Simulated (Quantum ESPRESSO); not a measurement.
# GdAlO3 (Pm-3m): the O K absorption edge

Aim: the near-edge shape at the O K edge of GdAlO3 (Pm-3m), and what the core hole does to it.

Calculated with Quantum ESPRESSO 7.5; X-ray absorption near-edge structure, plane-wave PAW PBEsol, one-electron final states by a Lanczos continued fraction, without spin-orbit coupling.

### 1. Set-up

The structure is cubic, space group Pm-3m (No. 221). Conventional cell: a = 3.735 Å, b = 3.735 Å, c = 3.735 Å, α = 90.00°, β = 90.00°, γ = 90.00°. Nearest to Gd lie 12 O at 2.64 Å. Nearest to Al lie 6 O at 1.87 Å. O has 2 Al at 1.87 Å and 4 Gd at 2.64 Å nearest. Farther neighbours and most contacts between anions are not listed.

### 2. The field without a hole

A plain self-consistent run shows whether there is a gap, which decides the set-up of the core-hole run.

Input file scf.in:

```
&control
   calculation='scf', prefix='x', pseudo_dir='../pp', outdir='tmp', tprnfor=.true.
/
&system
   ibrav=0, nat=5, ntyp=4, nbnd=20
   ecutwfc=50, ecutrho=360
   occupations='smearing', smearing='mv', degauss=0.015
/
&electrons
   conv_thr=5.0e-08, electron_maxstep=120
   mixing_beta=0.5
/
ATOMIC_SPECIES
Gd 1.0 Gd.pbesol-spdn-kjpaw.UPF
Al 1.0 Al.pbesol-nl-kjpaw.UPF
O3 1.0 O.pbesol-n-kjpaw.UPF
O 1.0 O.pbesol-n-kjpaw.UPF
CELL_PARAMETERS angstrom
  3.73532800 0.00000000 0.00000000
  0.00000000 3.73532800 0.00000000
  0.00000000 0.00000000 3.73532800
ATOMIC_POSITIONS crystal
Gd   0.00000000 0.00000000 0.00000000
Al   0.50000000 0.50000000 0.50000000
O3   0.50000000 0.50000000 0.00000000
O    0.50000000 0.00000000 0.50000000
O    0.00000000 0.50000000 0.50000000
K_POINTS automatic
7 7 7 0 0 0
```

Input file Gd.pbesol-spdn-kjpaw.ld1.in:

```
&input
   title='Gd', zed=64., rel=1, iswitch=3, dft='PBESOL',
   config='[Xe] 4f7.0 5d1.0 6s1.5 6p0.5'
/
&inputp
   file_pseudopw='Gd.pbesol-spdn-kjpaw.UPF', author='',
   lpaw=.true.,
   pseudotype=3,
   lloc=-1,
   rcloc=2.0,
   which_augfun='PSQ',
   rmatch_augfun_nc=.true.,
   nlcc=.true.,
   new_core_ps=.true.,
   rcore=1.1,
   tm=.true.,
   lgipaw_reconstruction=.true., use_paw_as_gipaw=.true.
/
6
5S  1  0  2.00  0.00  1.30  1.70  0.0
6S  2  0  1.50  0.00  1.30  1.70  0.0
5P  2  1  6.00  0.00  1.30  1.80  0.0
6P  3  1  0.50  0.00  1.30  1.80  0.0
5D  3  2  1.00  0.00  1.30  2.00  0.0
5D  3  2  0.00  2.00  1.30  2.00  0.0
```

Input file Al.pbesol-nl-kjpaw.ld1.in:

```
&input
   title='Al', zed=13., rel=1, iswitch=3, dft='PBESOL',
   config='[Ne] 3s2 3p1 3d-1'
/
&inputp
   file_pseudopw='Al.pbesol-nl-kjpaw.UPF', author='',
   lpaw=.true.,
   pseudotype=3,
   lloc=2,
   which_augfun='PSQ',
   rmatch_augfun_nc=.true.,
   nlcc=.true.,
   new_core_ps=.true.,
   rcore=1.8,
   tm=.true.,
   lgipaw_reconstruction=.true., use_paw_as_gipaw=.true.
/
5
3S  1  0  2.00  0.00  1.50  1.90  0.0
3S  1  0  0.00  6.00  1.50  1.90  0.0
3P  2  1  1.00  0.00  1.50  1.90  0.0
3P  2  1  0.00  3.50  1.50  1.90  0.0
3D  3  2  0.00  1.00  1.90  1.90  0.0
```

Input file O.pbesol-n-kjpaw.ld1.in:

```
&input
   title='O', zed=8., rel=1, iswitch=3, dft='PBESOL',
   config='[He] 2s2 2p4'
/
&inputp
   file_pseudopw='O.pbesol-n-kjpaw.UPF', author='',
   lpaw=.true.,
   pseudotype=3,
   lloc=-1,
   rcloc=1.1,
   which_augfun='PSQ',
   rmatch_augfun_nc=.true.,
   nlcc=.true.,
   new_core_ps=.true.,
   rcore=0.7,
   tm=.true.,
   lgipaw_reconstruction=.true., use_paw_as_gipaw=.true.
/
4
2S  1  0  2.00  0.00  1.00  1.30  0.0
2S  1  0  0.00  1.00  1.00  1.30  0.0
2P  2  1  4.00  0.00  0.90  1.35  0.0
2P  2  1  0.00  0.05  0.90  1.35  0.0
```

Run with:

```
$ OMP_NUM_THREADS=1 mpirun --oversubscribe --bind-to none -np 4 pw.x -nk 4 -in scf.in > scf.out
```

Output:

```text
     [... banner and references ...]
using ibrav=0 with symmetry is DISCOURAGED, use correct ibrav instead

     G-vector sticks info
     --------------------

     Using Slab Decomposition

     bravais-lattice index     =            0
     lattice parameter (alat)  =       7.0587  a.u.
     unit-cell volume          =     351.7085 (a.u.)^3
     number of atoms/cell      =            5
     number of atomic types    =            4
     number of electrons       =        32.00
     number of Kohn-Sham states=           20
     kinetic-energy cutoff     =      50.0000  Ry
     charge density cutoff     =     360.0000  Ry
     scf convergence threshold =      5.0E-08
     mixing beta               =       0.5000
     number of iterations used =            8  plain     mixing
     Exchange-correlation= SLA  PW   PSX  PSC
                           (   1   4  10   8   0   0   0)

     celldm(1)=   7.058747  celldm(2)=   0.000000  celldm(3)=   0.000000
     celldm(4)=   0.000000  celldm(5)=   0.000000  celldm(6)=   0.000000

     crystal axes: (cart. coord. in units of alat)
               a(1) = (   1.000000   0.000000   0.000000 )
               a(2) = (   0.000000   1.000000   0.000000 )
               a(3) = (   0.000000   0.000000   1.000000 )

     reciprocal axes: (cart. coord. in units 2 pi/alat)
               b(1) = (  1.000000  0.000000  0.000000 )
               b(2) = (  0.000000  1.000000  0.000000 )
               b(3) = (  0.000000  0.000000  1.000000 )

     PseudoPot. #1 for Gd:     Pseudo is Projector augmented-wave + core cor, Zval = 11.0

     PseudoPot. #2 for Al:     Pseudo is Projector augmented-wave + core cor, Zval =  3.0

     ../pp/O.pbesol-n-kjpaw.UPF
     Pseudo is Projector augmented-wave + core cor, Zval =  6.0
     Shape of augmentation charge: PSQ
     Using radial grid of 1095 points,  4 beta functions with:
                l(1) =   0
                l(2) =   0
                l(3) =   1
                l(4) =   1
     Q(r) pseudized with 0 coefficients

     ../pp/O.pbesol-n-kjpaw.UPF
     Pseudo is Projector augmented-wave + core cor, Zval =  6.0
     Shape of augmentation charge: PSQ
     Using radial grid of 1095 points,  4 beta functions with:
                l(1) =   0
                l(2) =   0
                l(3) =   1
                l(4) =   1
     Q(r) pseudized with 0 coefficients

     atomic species   valence    mass     pseudopotential
     Gd               11.00     1.00000     Gd( 1.00)
     Al                3.00     1.00000     Al( 1.00)
     O3                6.00     1.00000     O ( 1.00)
     O                 6.00     1.00000     O ( 1.00)

     16 Sym. Ops., with inversion, found

   Cartesian axes

     site n.     atom                  positions (alat units)
         1        Gd     tau(   1) = (   0.0000000   0.0000000   0.0000000  )
         2        Al     tau(   2) = (   0.5000000   0.5000000   0.5000000  )
         3        O3     tau(   3) = (   0.5000000   0.5000000   0.0000000  )
         4        O      tau(   4) = (   0.5000000   0.0000000   0.5000000  )
         5        O      tau(   5) = (   0.0000000   0.5000000   0.5000000  )

     number of k points=    40  Marzari-Vanderbilt smearing, width (Ry)=  0.0150
                       cart. coord. in units 2pi/alat
        k(    1) = (   0.0000000   0.0000000   0.0000000), wk =   0.0058309
        k(    2) = (   0.0000000   0.0000000   0.1428571), wk =   0.0116618
        k(    3) = (   0.0000000   0.0000000   0.2857143), wk =   0.0116618
        k(    4) = (   0.0000000   0.0000000   0.4285714), wk =   0.0116618
        k(    5) = (   0.0000000   0.1428571   0.1428571), wk =   0.0466472
[...]
k(   38) = (   0.4285714   0.4285714   0.1428571), wk =   0.0466472
        k(   39) = (   0.2857143   0.4285714   0.2857143), wk =   0.0932945
        k(   40) = (   0.4285714   0.4285714   0.2857143), wk =   0.0466472

[...]
iteration #  3     ecut=    50.00 Ry     beta= 0.50
     Davidson diagonalization with overlap
     ethr =  8.66E-04,  avg # of iterations =  2.0

     total energy              =    -712.08715307 Ry
     estimated scf accuracy    <       0.04197232 Ry

     iteration #  4     ecut=    50.00 Ry     beta= 0.50
     Davidson diagonalization with overlap
     ethr =  1.31E-04,  avg # of iterations =  6.1

     total energy              =    -712.11592424 Ry
     estimated scf accuracy    <       0.00505556 Ry

     iteration #  5     ecut=    50.00 Ry     beta= 0.50
     Davidson diagonalization with overlap
     ethr =  1.58E-05,  avg # of iterations =  7.6

     total energy              =    -712.11827837 Ry
     estimated scf accuracy    <       0.00071217 Ry

[...]
c_bands:  1 eigenvalues not converged
     c_bands:  1 eigenvalues not converged
[...]
total energy              =    -712.11818718 Ry
[...]
iteration # 12     ecut=    50.00 Ry     beta= 0.50
     Davidson diagonalization with overlap
     ethr =  5.31E-09,  avg # of iterations =  1.1

     total energy              =    -712.11818561 Ry
     estimated scf accuracy    <       0.00000429 Ry

     iteration # 13     ecut=    50.00 Ry     beta= 0.50
     Davidson diagonalization with overlap
     ethr =  5.31E-09,  avg # of iterations =  4.3

     total energy              =    -712.11818613 Ry
     estimated scf accuracy    <       0.00000027 Ry

     iteration # 14     ecut=    50.00 Ry     beta= 0.50
     Davidson diagonalization with overlap
     ethr =  8.34E-10,  avg # of iterations =  4.9

     End of self-consistent calculation

          k = 0.0000 0.0000 0.0000 (  2103 PWs)   bands (ev):

   -31.9792  -9.4725  -9.4725  -9.4724  -7.7171  -5.1695  -5.1695   5.9650
     5.9650   5.9650   9.5988   9.5988   9.5989  10.5427  10.5427  10.5427
    13.9176  13.9176  15.9591  16.5127

          k = 0.0000 0.0000 0.1429 (  2088 PWs)   bands (ev):

   -31.9760  -9.6794  -9.4631  -9.4631  -7.4589  -5.2267  -5.1538   5.9726
     5.9726   6.0298   9.2141   9.4053   9.4053  10.0636  10.4111  10.4111
    14.2833  14.5006  16.0487  16.4762

          k = 0.0000 0.0000 0.2857 (  2084 PWs)   bands (ev):

   -31.9690 -10.0366  -9.4418  -9.4418  -6.9202  -5.4285  -5.1182   5.9757
[...]
15.2384  15.6527  16.2683  17.6298

          k = 0.0000 0.0000 0.4286 (  2088 PWs)   bands (ev):

[...]
16.2253  16.4676  16.5238  18.6110

          k = 0.0000 0.1429 0.1429 (  2085 PWs)   bands (ev):

[...]
14.7065  14.7384  16.5634  16.7819

[...]
k = 0.4286 0.4286 0.1429 (  2103 PWs)   bands (ev):

[...]
16.7481  17.0928  17.8330  18.0237

          k = 0.2857 0.4286 0.2857 (  2116 PWs)   bands (ev):

[...]
6.7362   7.3412   7.5812   8.0467   8.8550  10.1503  10.2169  10.5682
    16.6922  16.9026  16.9033  17.7027

          k = 0.4286 0.4286 0.2857 (  2110 PWs)   bands (ev):

   -31.9393  -9.8402  -9.8067  -9.6021  -6.0504  -5.7698  -5.7485   3.7988
     6.6738   7.3979   7.4242   8.5540   9.1820  10.2716  10.3058  10.8699
    16.4563  16.8560  16.8843  17.6110

     the Fermi energy is    12.1094 ev

!    total energy              =    -712.11818632 Ry
     total all-electron energy =    -23470.481523 Ry
     estimated scf accuracy    <       0.00000005 Ry
     smearing contrib. (-TS)   =       0.00000000 Ry
     internal energy E=F+TS    =    -712.11818632 Ry

     The total energy is F=E-TS. E is the sum of the following terms:
     one-electron contribution =      -9.85483283 Ry
     hartree contribution      =      28.86456315 Ry
     xc contribution           =     -87.61963164 Ry
     ewald contribution        =    -155.13637973 Ry
     one-center paw contrib.   =    -488.37190526 Ry

     convergence has been achieved in  14 iterations

     Forces acting on atoms (cartesian axes, Ry/au):

     atom    1 type  1   force =     0.00000000    0.00000000    0.00000000
     atom    2 type  2   force =     0.00000000    0.00000000    0.00000000
     atom    3 type  3   force =     0.00000000    0.00000000    0.00000000
     atom    4 type  4   force =     0.00000000    0.00000000    0.00000000
     atom    5 type  4   force =     0.00000000    0.00000000    0.00000000

     Total force =     0.000000     Total SCF correction =     0.000000

     XML data file, charge density, pseudopotentials, collected wavefunctions

=------------------------------------------------------------------------------=
   JOB DONE.
=------------------------------------------------------------------------------=
```

Wall time 12 s (4 MPI ranks of Arm Neoverse V2, shared host); peak memory 0.11 GiB.

Absorbing atoms carry a label of their own (element plus a letter or digit), as the spectrum program needs them as separate species.

The mesh shows a gap of 2.94 eV, so the hole is first treated in a charged cell, without the excited electron.

### 3. Spectrum without a core hole, O atom 3

Without a hole the spectrum is the empty density of states of the right symmetry on the absorber, weighted by matrix elements. It needs only the small cell and serves as the baseline.

The absorber has 2 Al at 1.87 Å (linear, site symmetry 4/mmm).

Input file xspectra.in:

```
&input_xspectra
   calculation='xanes_dipole', edge='K'
   prefix='x', outdir='tmp', xiabs=3, xe0=12.4459
   xonly_plot=.false., x_save_file='xanes.sav'
   xniter=3000, xcheck_conv=20, xerror=0.005
   xcoordcrys=.false., xepsilon(1)=1, xepsilon(2)=0, xepsilon(3)=0
/
&plot
   xnepoint=413, xemin=-10, xemax=45, terminator=.true., cut_occ_states=.true.
   xgamma=0.4
/
&pseudos
   filecore='../O.wfc'
/
&cut_occ
   cut_desmooth=0.1, cut_stepl=0.05, cut_stepu=0.05, cut_ierror=1e-5
/
6 6 6 0 0 0
```

Run with:

```
$ OMP_NUM_THREADS=1 mpirun --oversubscribe --bind-to none -np 4 xspectra.x -nk 4 -in xspectra.in > xspectra.out
```

Output:

```text
     [... banner and references ...]
Reading input_file

     calculation: xanes_dipole

     xepsilon  [cartesian coordinates]:   1.000000   0.000000   0.000000

     xonly_plot: FALSE
        => complete calculation: Lanczos + spectrum plot

     filecore (core-wavefunction file): ../O.wfc

     main plot parameters:
        cut_occ_states: TRUE
        gamma_mode:  constant
        -> using xgamma [eV]:  0.40
        xemin [eV]: -10.00
        xemax [eV]:  45.00
        xnepoint:  413
        xe0 [eV]:  12.445900 (energy zero read in input file)

[...]
Results of STEP 1 successfully written in x_save_file
     x_save_file name:
     ->  xanes.sav
     x_save_file version:  2

     ... End STEP 1 ...

     ... Begin STEP 2 ...

     The spectrum is calculated using the following parameters:
        xe0 [eV]:   12.4459
        the occupied states are elimintate from the spectrum
        xemin [eV]: -10.00
        xemax [eV]:  45.00
        xnepoint:  413
        constant broadening parameter [eV]:    0.400
        Core level energy [eV]:  -543.1
         (from electron binding energy of neutral atoms in X-ray data booklet)

     Cross-section successfully written in xanes.dat

     ... End STEP 2 ...

                                END JOB XSpectra
```

Elapsed: 21 s, on 4 MPI ranks; peak memory 0.09 GiB; 85 s of CPU time.

The O K spectrum, O atom 3, no core hole (energy from the lowest empty level; intensity scaled to a mean of 1 over the first 20 eV; the points at xe0, where the cut of filled states can leave a spike, are interpolated):

| E (eV) | intensity |
| --- | --- |
| -2.0 | 0.03 |
| -1.5 | 0.04 |
| -1.0 | 0.05 |
| -0.5 | 0.06 |
| 0.0 | 0.08 |
| 0.5 | 0.12 |
| 1.0 | 0.20 |
| 1.5 | 0.28 |
| 2.0 | 0.55 |
| 2.5 | 0.83 |
| 3.0 | 1.15 |
| 3.5 | 1.21 |
| 4.0 | 1.74 |
| 4.5 | 1.38 |
| 5.0 | 0.79 |
| 5.5 | 0.52 |
| 6.0 | 0.53 |
| 6.5 | 0.59 |
| 7.0 | 0.75 |
| 7.5 | 1.13 |
| 8.0 | 1.20 |
| 8.5 | 0.86 |
| 9.0 | 0.70 |
| 9.5 | 0.87 |
| 10.0 | 1.22 |
| 10.5 | 1.69 |
| 11.0 | 1.89 |
| 11.5 | 1.99 |
| 12.0 | 2.09 |
| 12.5 | 1.97 |
| 13.0 | 1.86 |
| 13.5 | 1.48 |
| 14.0 | 1.68 |
| 14.5 | 1.22 |
| 15.0 | 0.75 |
| 15.5 | 0.56 |
| 16.0 | 0.49 |
| 16.5 | 0.44 |
| 17.0 | 0.53 |
| 17.5 | 0.82 |
| 18.0 | 0.87 |
| 18.5 | 0.71 |
| 19.0 | 0.94 |
| 19.5 | 0.95 |
| 20.0 | 0.85 |
| 20.5 | 0.65 |
| 21.0 | 0.51 |
| 21.5 | 0.39 |
| 22.0 | 0.39 |
| 22.5 | 0.35 |
| 23.0 | 0.40 |
| 23.5 | 0.43 |
| 24.0 | 0.56 |
| 24.5 | 0.74 |
| 25.0 | 0.75 |
| 25.5 | 0.77 |
| 26.0 | 0.84 |
| 26.5 | 0.68 |
| 27.0 | 0.50 |
| 27.5 | 0.49 |
| 28.0 | 0.68 |
| 28.5 | 0.64 |
| 29.0 | 0.51 |
| 29.5 | 0.50 |
| 30.0 | 0.64 |
| 30.5 | 0.54 |
| 31.0 | 0.45 |
| 31.5 | 0.52 |
| 32.0 | 0.59 |

Main maxima below 24 eV (height): 4.1 eV (1.81), 7.9 eV (1.27), 11.9 eV (2.10), 14.0 eV (1.69), 17.8 eV (0.93) and 19.2 eV (1.00). A K edge sees empty p states on the absorber.

### 4. Another broadening

The final state's lifetime shortens with energy, so measured features broaden above the edge; the saved Lanczos coefficients are redrawn with a width that grows.

Input file xspectra_plot.in:

```
&input_xspectra
   calculation='xanes_dipole', edge='K'
   prefix='x', outdir='tmp', xiabs=3, xe0=12.4459
   xonly_plot=.true., x_save_file='xanes.sav'
   xniter=3000, xcheck_conv=20, xerror=0.005
   xcoordcrys=.false., xepsilon(1)=1, xepsilon(2)=0, xepsilon(3)=0
/
&plot
   xnepoint=413, xemin=-10, xemax=45, terminator=.true., cut_occ_states=.true.
   gamma_mode='variable', gamma_energy(1)=4, gamma_energy(2)=25, gamma_value(1)=0.3, gamma_value(2)=2.5
/
&pseudos
   filecore='../O.wfc'
/
&cut_occ
   cut_desmooth=0.1, cut_stepl=0.05, cut_stepu=0.05, cut_ierror=1e-5
/
6 6 6 0 0 0
```

Run with:

```
$ OMP_NUM_THREADS=1 xspectra.x -in xspectra_plot.in > xspectra_plot.out
```

Output:

```text
     [... banner and references ...]
Reading input_file
     -------------------------------------------------------------------------

     calculation: xanes_dipole

     xonly_plot: TRUE
        => only the spectrum plot

     main plot parameters:
        cut_occ_states: TRUE
        gamma_mode:  variable
        -> first, constant up to point ( 4.00, 0.30) [eV]
        -> then, linear up to point (25.00, 2.50) [eV]
        -> finally, constant up to xemax
        xemin [eV]: -10.00
        xemax [eV]:  45.00
        xnepoint:  413
[...]
xemin [eV]: -10.00
        xemax [eV]:  45.00
        xnepoint:  413
        energy-dependent broadening parameter:
         -> first, constant up to point ( 4.00, 0.30) [eV]
         -> then, linear up to point (25.00, 2.50) [eV]
         -> finally, constant up to xemax
        Core level energy [eV]:  -543.1
         (from electron binding energy of neutral atoms in X-ray data booklet)

     Cross-section successfully written in xanes.dat

     -------------------------------------------------------------------------
                                END JOB XSpectra
     -------------------------------------------------------------------------
[key lines of the parts left out:]
Fermi level [eV]:  10.9741
```

Run time: 4 s. Hardware: 1 MPI rank; peak memory 0.05 GiB.

With a Lorentzian half width 0.3 eV up to 4 eV, rising linearly to 2.5 eV at 25 eV (counted from xe0, 1.5 eV below the zero used here), the maxima are 4.1 eV (1.76), 7.9 eV (1.07) and 11.8 eV (1.70).

### 5. Supercell without a hole, the energy reference

The photon energy needs a difference of total energies, so the cell and mesh of the coming hole run are first run without a hole.

Input file scf.in:

```
&control
   calculation='scf', prefix='x', pseudo_dir='../pp', outdir='tmp', tprnfor=.true.
/
&system
   ibrav=0, nat=10, ntyp=3, nbnd=36
   ecutwfc=50, ecutrho=360
   occupations='fixed'
/
&electrons
   conv_thr=1.0e-07, electron_maxstep=120
   mixing_beta=0.5
/
ATOMIC_SPECIES
Gd 1.0 Gd.pbesol-spdn-kjpaw.UPF
Al 1.0 Al.pbesol-nl-kjpaw.UPF
O 1.0 O.pbesol-n-kjpaw.UPF
CELL_PARAMETERS angstrom
  3.73532800 0.00000000 3.73532800
  0.00000000 3.73532800 3.73532800
  -3.73532800 -3.73532800 0.00000000
ATOMIC_POSITIONS crystal
Gd   0.00000000 0.00000000 0.00000000
Gd   0.50000000 0.50000000 0.50000000
Al   0.25000000 0.25000000 0.75000000
Al   0.75000000 0.75000000 0.25000000
O    0.00000000 0.00000000 0.50000000
O    0.50000000 0.50000000 0.00000000
O    0.50000000 0.00000000 0.00000000
O    0.00000000 0.50000000 0.50000000
O    0.00000000 0.50000000 0.00000000
O    0.50000000 0.00000000 0.50000000
K_POINTS automatic
4 4 4 0 0 0
```

Run with:

```
$ OMP_NUM_THREADS=1 mpirun --oversubscribe --bind-to none -np 4 pw.x -nk 4 -in scf.in > scf.out
```

Output:

```text
     [... banner and references ...]
[banner, memory and clock lines left out]
Found identity + ( -0.5000 -0.5000 -0.5000) symmetry
     This is a supercell, fractional translations are disabled
     using ibrav=0 with symmetry is DISCOURAGED, use correct ibrav instead

     G-vector sticks info

     bravais-lattice index     =            0
     lattice parameter (alat)  =       9.9826  a.u.
     unit-cell volume          =     703.4169 (a.u.)^3
     number of atoms/cell      =           10
[...]
Forces acting on atoms (cartesian axes, Ry/au):

     atom    1 type  1   force =     0.00000000    0.00000000    0.00000000
     atom    2 type  1   force =     0.00000000    0.00000000    0.00000000
     atom    3 type  2   force =    -0.00000000   -0.00000000   -0.00000000
[...]
atom    9 type  3   force =     0.00000000   -0.00000000    0.00000000
     atom   10 type  3   force =     0.00000000   -0.00000000    0.00000000

     Total force =     0.000000     Total SCF correction =     0.000000

     XML data file, charge density, pseudopotentials, collected wavefunctions
[key lines of the parts left out:]
!    total energy              =   -1424.23614178 Ry
convergence has been achieved in  16 iterations
```

The job ended after 21 s (4 MPI ranks; peak memory 0.18 GiB).

Reference energy: -638664.335 eV with the cores included.

(Part 1 of 4 ends here.)

[Banner, clock and machine lines of the logs are left out without a mark of their own.]

[Logs are printed without paths, hosts, clocks, repeated set-up lines and the standing remarks that a program may print on its own settings, such as how far it seeks lower states.]

[Hosts, paths, dates, database ids (printed as entryN), source tags and the programs' standing remarks are cut or masked in the printed files.]

[Lists of maxima count a maximum above −3 eV only where it reaches 4 % of the highest in the window and stands out from its surroundings by 2 % of it (1.5 % where it reaches 55 %); shoulders and weaker maxima are passed over, and of the rest the first, up to two pre-edge ones and the few strongest are named.]
